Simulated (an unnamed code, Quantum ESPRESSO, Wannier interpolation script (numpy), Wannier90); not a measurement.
# MnAu: anomalous Hall and Nernst conductivities from Wannier functions, part 2 of 3

How large a transverse current does the Berry curvature of MnAu drive, and how does it follow the filling?

Quantum ESPRESSO and Wannier90; PBE, plane waves, spinors with spin–orbit coupling; Wannier interpolation.

So far. Step 2 (Self-consistent run): The run ends ferromagnetic, in the typed pattern.

**7. Check of the interpolation**

Level of this step: PBE plane-wave DFT on spinors with spin-orbit coupling, PseudoDojo norm-conserving fully relativistic potentials; Wannier interpolation (Wannier90).

Before any sum the model is held against the path.

The input, w.win:

```
(the same file with)
geninterp = true
```

The run is started by

```bash
> OMP_NUM_THREADS=1 postw90.x w > geninterp.out
```

The log of the run:

```text
[excerpt: banners, tables of k-points and intermediate centres left out]
                                    SYSTEM
                                    ------
                              Lattice Vectors (Ang)
                    a_1     3.207758   0.000000   0.000000
                    a_2     0.000000   3.207758   0.000000
                    a_3     0.000000   0.000000   3.207758
                   Unit Cell Volume:      33.00691  (Ang^3)
                        Reciprocal-Space Vectors (Ang^-1)
                    b_1     1.958747   0.000000   0.000000
                    b_2     0.000000   1.958747   0.000000
                    b_3     0.000000   0.000000   1.958747
 *----------------------------------------------------------------------------*
 |   Site       Fractional Coordinate          Cartesian Coordinate (Ang)     |
 +----------------------------------------------------------------------------+
 | mn   1   0.50000   0.50000   0.50000   |    1.60388   1.60388   1.60388    |
 | au   1   0.00000   0.00000   0.00000   |    0.00000   0.00000   0.00000    |
 *----------------------------------------------------------------------------*
 *-------------------------------- POSTW90 -----------------------------------*
 |  Number of Wannier Functions               :                36             |
 |  Number of electrons per state             :                 1             |
 |  Scissor shift applied to conduction bands :             0.000             |
 |  Number of valence bands                   :       not defined             |
 |  Fermi energy (eV)                         :             0.000             |
 |  Output verbosity (1=low, 5=high)          :                 1             |
 |  Timing Level (1=low, 5=high)              :                 1             |
[... cut ...]
 |  Global interpolation k-points defined     :                 F             |
 *----------------------------------------------------------------------------*
 *----------------------------------------------------------------------------*
 *------------------------Generic Band Interpolation--------------------------*
 |  Compute Properties at given k-points      :                 T             |
 |  Calculate band gradients                  :                 F             |
 |  Write data into a single file             :                 T             |
 *----------------------------------------------------------------------------*
 *---------------------------------- K-MESH ----------------------------------*
 +----------------------------------------------------------------------------+
 |                    Distance to Nearest-Neighbour Shells                    |
 |                    ------------------------------------                    |
 |          Shell             Distance (Ang^-1)          Multiplicity         |
 |          -----             -----------------          ------------         |
 +----------------------------------------------------------------------------+
 | The b-vectors are chosen automatically                                     |
 | The following shells are used:                       1                     |
 +----------------------------------------------------------------------------+
 |                        Shell   # Nearest-Neighbours                        |
 |                        -----   --------------------                        |
 |                          1               6                                 |
 +----------------------------------------------------------------------------+
 | Completeness relation is fully satisfied [Eq. (B1), PRB 56, 12847 (1997)]  |
 +----------------------------------------------------------------------------+
 |                  b_k Vectors (Ang^-1) and Weights (Ang^2)                  |
 |                  ----------------------------------------                  |
 |            No.         b_k(x)      b_k(y)      b_k(z)        w_b           |
 |            ---        --------------------------------     --------        |
 +----------------------------------------------------------------------------+
 |                           b_k Directions (Ang^-1)                          |
 |                           -----------------------                          |
 |            No.           x           y           z                         |
 |            ---        --------------------------------                     |
 +----------------------------------------------------------------------------+
 Reading restart information from file w.chk :
 written on   at 19:34:29 ... done
 *---------------------------------------------------------------------------*
 |                      Generic Band Interpolation routines                  |
 *---------------------------------------------------------------------------*
 |                                All done.                                  |
 *---------------------------------------------------------------------------*
 *===========================================================================*
 *===========================================================================*
 All done: postw90 exiting
```

Wannier model against the run's bands. Electronic bands along the path, in eV, zero at the Fermi level; # counts the bands kept:

```tsv
point	#13	#14	#15	#16	#17	#18	#19	#20
Γ	-1.81	-1.67	-1.57	0.96	0.97	1.90	1.95	2.00
halfway	-2.40	-2.31	-1.99	0.55	0.60	1.14	1.17	1.75
X	-2.93	-2.44	-2.09	-1.97	-1.52	0.10	0.66	0.66
halfway	-2.15	-1.89	-1.74	-1.62	-1.25	0.68	0.77	1.40
M	-1.38	-1.33	-1.19	-1.04	-0.70	-0.29	1.29	1.93
halfway	-2.59	-2.46	-1.57	0.28	0.72	0.89	1.12	1.94
Γ	-1.81	-1.67	-1.57	0.96	0.97	1.90	1.95	2.00
halfway	-2.25	-2.21	-1.75	0.53	0.60	1.34	1.43	1.45
R	-2.17	-1.45	-1.24	-1.02	2.32	2.32	3.12	3.15
halfway	-2.17	-2.02	-1.59	-0.09	0.27	0.42	1.30	1.94
X	-2.93	-2.44	-2.09	-1.97	-1.52	0.10	0.66	0.66
```

The same for DFT:

```tsv
point	#13	#14	#15	#16	#17	#18	#19	#20
Γ	-1.81	-1.67	-1.57	0.96	0.97	1.90	1.95	2.00
X	-2.93	-2.44	-2.09	-1.97	-1.52	0.10	0.66	0.66
M	-1.38	-1.33	-1.19	-1.04	-0.70	-0.29	1.29	1.93
Γ	-1.81	-1.67	-1.57	0.96	0.97	1.90	1.95	2.00
R	-2.17	-1.45	-1.24	-1.02	2.32	2.32	3.12	3.15
X	-2.93	-2.44	-2.09	-1.97	-1.52	0.10	0.66	0.66
```

Numbers from this step:

```
miss along the path near the Fermi energy, r.m.s.  : 0.0263 eV
miss along the path near the Fermi energy, largest : 0.1711 eV
```

**8. Hall conductivity by postw90**

postw90 sums the same curvature point by point at zero temperature, here on a coarse mesh as a check of size and sign.

The input, w.win:

```
(the same file with)
berry = true
berry_task = ahc
berry_kmesh = 12 12 12
berry_curv_adpt_kmesh = 5
berry_curv_adpt_kmesh_thresh = 200
fermi_energy_min = 16.5386
fermi_energy_max = 18.5386
fermi_energy_step = 0.1
```

The run is started by

```bash
> OMP_NUM_THREADS=1 mpirun -n 2 postw90.x w > ahc.out
```

The log of the run:

```text
[excerpt: banners, tables of k-points and intermediate centres left out]
                                    SYSTEM
                                    ------
                              Lattice Vectors (Ang)
                    a_1     3.207758   0.000000   0.000000
                    a_2     0.000000   3.207758   0.000000
                    a_3     0.000000   0.000000   3.207758
                   Unit Cell Volume:      33.00691  (Ang^3)
                        Reciprocal-Space Vectors (Ang^-1)
                    b_1     1.958747   0.000000   0.000000
                    b_2     0.000000   1.958747   0.000000
                    b_3     0.000000   0.000000   1.958747
 *----------------------------------------------------------------------------*
 |   Site       Fractional Coordinate          Cartesian Coordinate (Ang)     |
 +----------------------------------------------------------------------------+
 | mn   1   0.50000   0.50000   0.50000   |    1.60388   1.60388   1.60388    |
 | au   1   0.00000   0.00000   0.00000   |    0.00000   0.00000   0.00000    |
 *----------------------------------------------------------------------------*
 *-------------------------------- POSTW90 -----------------------------------*
 |  Number of Wannier Functions               :                36             |
 |  Number of electrons per state             :                 1             |
 |  Scissor shift applied to conduction bands :             0.000             |
 |  Number of valence bands                   :       not defined             |
 |  Fermi energy     :      21 steps from   16.539 to   18.539 eV             |
 |  Output verbosity (1=low, 5=high)          :                 1             |
 |  Timing Level (1=low, 5=high)              :                 1             |
[... cut ...]
 ==========   -16.6421    37.4078  -442.9690
 Fermi energy (ev):   17.5386
  Points triggering refinement:    0( 0.00%)
 AHC (S/cm)       x          y          z
 ==========   -16.6863    12.0023  -404.4178
 Fermi energy (ev):   17.6386
  Points triggering refinement:    0( 0.00%)
 AHC (S/cm)       x          y          z
 ==========     8.4921   -14.1946   410.8675
 Fermi energy (ev):   17.7386
  Points triggering refinement:    5( 0.29%)
 AHC (S/cm)       x          y          z
 ==========    63.5735   -98.9498   611.9873
 Fermi energy (ev):   17.8386
  Points triggering refinement:    0( 0.00%)
 AHC (S/cm)       x          y          z
 ==========    56.8532   -91.8245  -940.2674
 Fermi energy (ev):   17.9386
  Points triggering refinement:    0( 0.00%)
 AHC (S/cm)       x          y          z
 ==========   -13.8775    -0.8304 -1044.2372
 Fermi energy (ev):   18.0386
  Points triggering refinement:    0( 0.00%)
 AHC (S/cm)       x          y          z
 ==========    -9.2784     4.4248  -433.5875
 Fermi energy (ev):   18.1386
  Points triggering refinement:    0( 0.00%)
 AHC (S/cm)       x          y          z
 ==========   -17.3280   -27.8573  -936.6439
 Fermi energy (ev):   18.2386
  Points triggering refinement:    0( 0.00%)
 AHC (S/cm)       x          y          z
 ==========   -10.5396    -2.2892  -143.9476
 Fermi energy (ev):   18.3386
  Points triggering refinement:    2( 0.12%)
 AHC (S/cm)       x          y          z
 ==========   -87.8222   -61.2866  -515.4252
 Fermi energy (ev):   18.4386
  Points triggering refinement:    8( 0.46%)
 AHC (S/cm)       x          y          z
 ==========   -12.0135    -6.5010     2.8723
 Fermi energy (ev):   18.5386
  Points triggering refinement:    0( 0.00%)
 AHC (S/cm)       x          y          z
 ==========    18.3675   -20.9649    61.6479
 *===========================================================================*
 *===========================================================================*
 All done: postw90 exiting
```

T = 0 K, mesh [12, 12, 12]. Table of anomalous Hall conductivity by shift of the Fermi energy, zero at the Fermi energy typed for the model:

```tsv
shift of the Fermi energy (eV)	yz (S/cm)	zx (S/cm)	xy (S/cm)
-1.000	5.5	4.3	199
-0.900	26.9	-19.1	28.6
-0.800	-11.6	22.7	-288
-0.700	-12.3	21.9	-495
-0.600	-2.9	-13.7	-418
-0.500	28.3	-39.6	-900
-0.400	-138	25.5	-906
-0.300	-14.3	38.1	-181
-0.200	4.5	22.7	-620
-0.100	-16.6	37.4	-443
0.000	-16.7	12	-404
0.100	8.5	-14.2	411
0.200	63.6	-98.9	612
0.300	56.9	-91.8	-940
0.400	-13.9	-0.8	-1044
0.500	-9.3	4.4	-434
0.600	-17.3	-27.9	-937
0.700	-10.5	-2.3	-144
0.800	-87.8	-61.3	-515
0.900	-12	-6.5	2.9
1.000	18.4	-21	61.6
```

The scan is centred on the Fermi energy typed for the model. At zero temperature and on this coarse mesh it is a rough check: at zero shift it gives (-17, 12, -404) S/cm, and the dense sum at 300 K, made further on, gives (0, 0, -246). The two lie far apart, so the check confirms nothing.

(Continued in part 3 of 3.)

[Logs and program files are shortened in this print: banners, set-up blocks, solver, clock and traceback lines can be left out without a mark of their own.]

[Logs are printed without paths, hosts, clocks, repeated set-up lines and the standing remarks that a program may print on its own settings, such as how far it seeks lower states.]

[Hosts, paths, dates, database ids (printed as entryN), source tags and the programs' standing remarks are cut or masked in the printed files.]

[Where a cell is said to come from a database of computed structures, the database is the Materials Project.]

[Lattice constants of own cells that a recipe calls measured were typed without a cited source.]

[This study's Quantum ESPRESSO runs used version 7.5.]
